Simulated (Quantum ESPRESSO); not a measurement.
# LaS: heat capacity C_V against temperature, fitted and tested on a withheld row

System: LaS, 1 La and 1 S in the cell, space group Fm-3m. Cell as run: a = 4.079, b = 4.079, c = 4.079 Å, angles 60.0, 60.0, 60.0°, 2 atoms. From the study “LaS (Fm-3m): phonons by linear response”.

Method: DFT LDA, scalar-relativistic, plane waves, GBRV ultrasoft pseudopotentials (Quantum ESPRESSO 7.5). Settings shared by all rows: cutoff 40 Ry, 12×12×12 k-mesh, Marzari-Vanderbilt occupations, smearing width 0.02 Ry, 2×2×2 q-mesh, acoustic sum rule “simple”, DOS mesh 14×14×14. These are harmonic frequencies at zero temperature: anharmonic shifts and linewidths and thermal expansion are left out. Spin-orbit coupling is left out, which can matter for the heavy elements here. The runs are without spin polarisation, although the cell has an odd electron count or an open d or f shell, so a magnetic state was not tested. The q mesh stands for a supercell only 8.2 Å across, so branches between the solved wavevectors are rough.

Harmonic thermodynamic functions per atom, summed over the density of states scaled to three modes an atom; melting is ignored.

Computed values, one withheld:

```
temperature (K)  heat capacity C_V (J/mol-atom/K)
              0                              0.00
             50                              7.08
            100                             14.82
            200                             21.30
            300                             23.18
            400                                 ?
            500                             24.28
            600                             24.48
            700                             24.60
            800                             24.68
            900                             24.74
           1000                             24.78
```

What heat capacity C_V should the row at temperature = 400 K hold? Fit a suitable law to the other rows.

**Law.** At high temperature the harmonic heat capacity approaches 3R as C_V = 3R (1 − Θ²/20T² + b/T⁴), a parabola in 1/T², with Θ the second-moment Debye temperature. Only rows above 0.85 × 3R are used. In symbols, C_V = c0 + c1 w + c2 w², w = 10⁴/T², with heat capacity C_V in J/mol-atom/K.

**Fit.** Least squares on 8 rows gives c0 = 24.9449, c1 = -16.9571 and c2 = 9.514.

```
temperature (K)         w  computed     fit  computed − fit
            200      0.25     21.30  21.300           0.000
            300   0.11111     23.18  23.178           0.002
            500      0.04     24.28  24.282          -0.002
            600  0.027778     24.48  24.481          -0.001
            700  0.020408     24.60  24.603          -0.003
            800  0.015625     24.68  24.682          -0.002
            900  0.012346     24.74  24.737           0.003
           1000      0.01     24.78  24.776           0.004
```

The intercept, 24.94, stands against 3R = 24.94 J/(mol K). From the linear term, Θ = √(−20 × 10⁴ c1 / c0) = 369 K.

**Prediction.** At temperature = 400 K, w = 0.0625, so the law predicts 23.922 J/mol-atom/K. The computed value is 23.92 J/mol-atom/K, within one unit of its last digit of the prediction. The row lies between fitted rows, so this is an interpolation. The miss is of the size of the rounding of the printed values.

Measured cost of this study's runs, whether or not they are used above (LDA, LaS, 2 atoms, k-mesh 12×12×12, cutoff 40 Ry), on shared hosts:

| program | run | q-mesh | hardware | wall time |
| --- | --- | --- | --- | --- |
| Quantum ESPRESSO's pw.x | SCF | – | 4 MPI ranks of Arm Neoverse N1 | 25 s |
| Quantum ESPRESSO's ph.x | phonons by linear response | 2×2×2 | 4 MPI ranks of Arm Neoverse N1 | 16 min |
| Quantum ESPRESSO's matdyn.x | phonon density of states | 2×2×2 | 1 thread of Arm Neoverse N1 | 9.9 s |

Each time is that of one step. Some steps read the files of earlier runs, which need not all be listed here.

[Host names and launcher messages were left out of these logs when they were recorded.]

[Logs are printed without paths, hosts, clocks, repeated set-up lines and the standing remarks that a program may print on its own settings, such as how far it seeks lower states.]

[Hosts, paths, dates, database ids (printed as entryN), source tags and the programs' standing remarks are cut or masked in the printed files.]
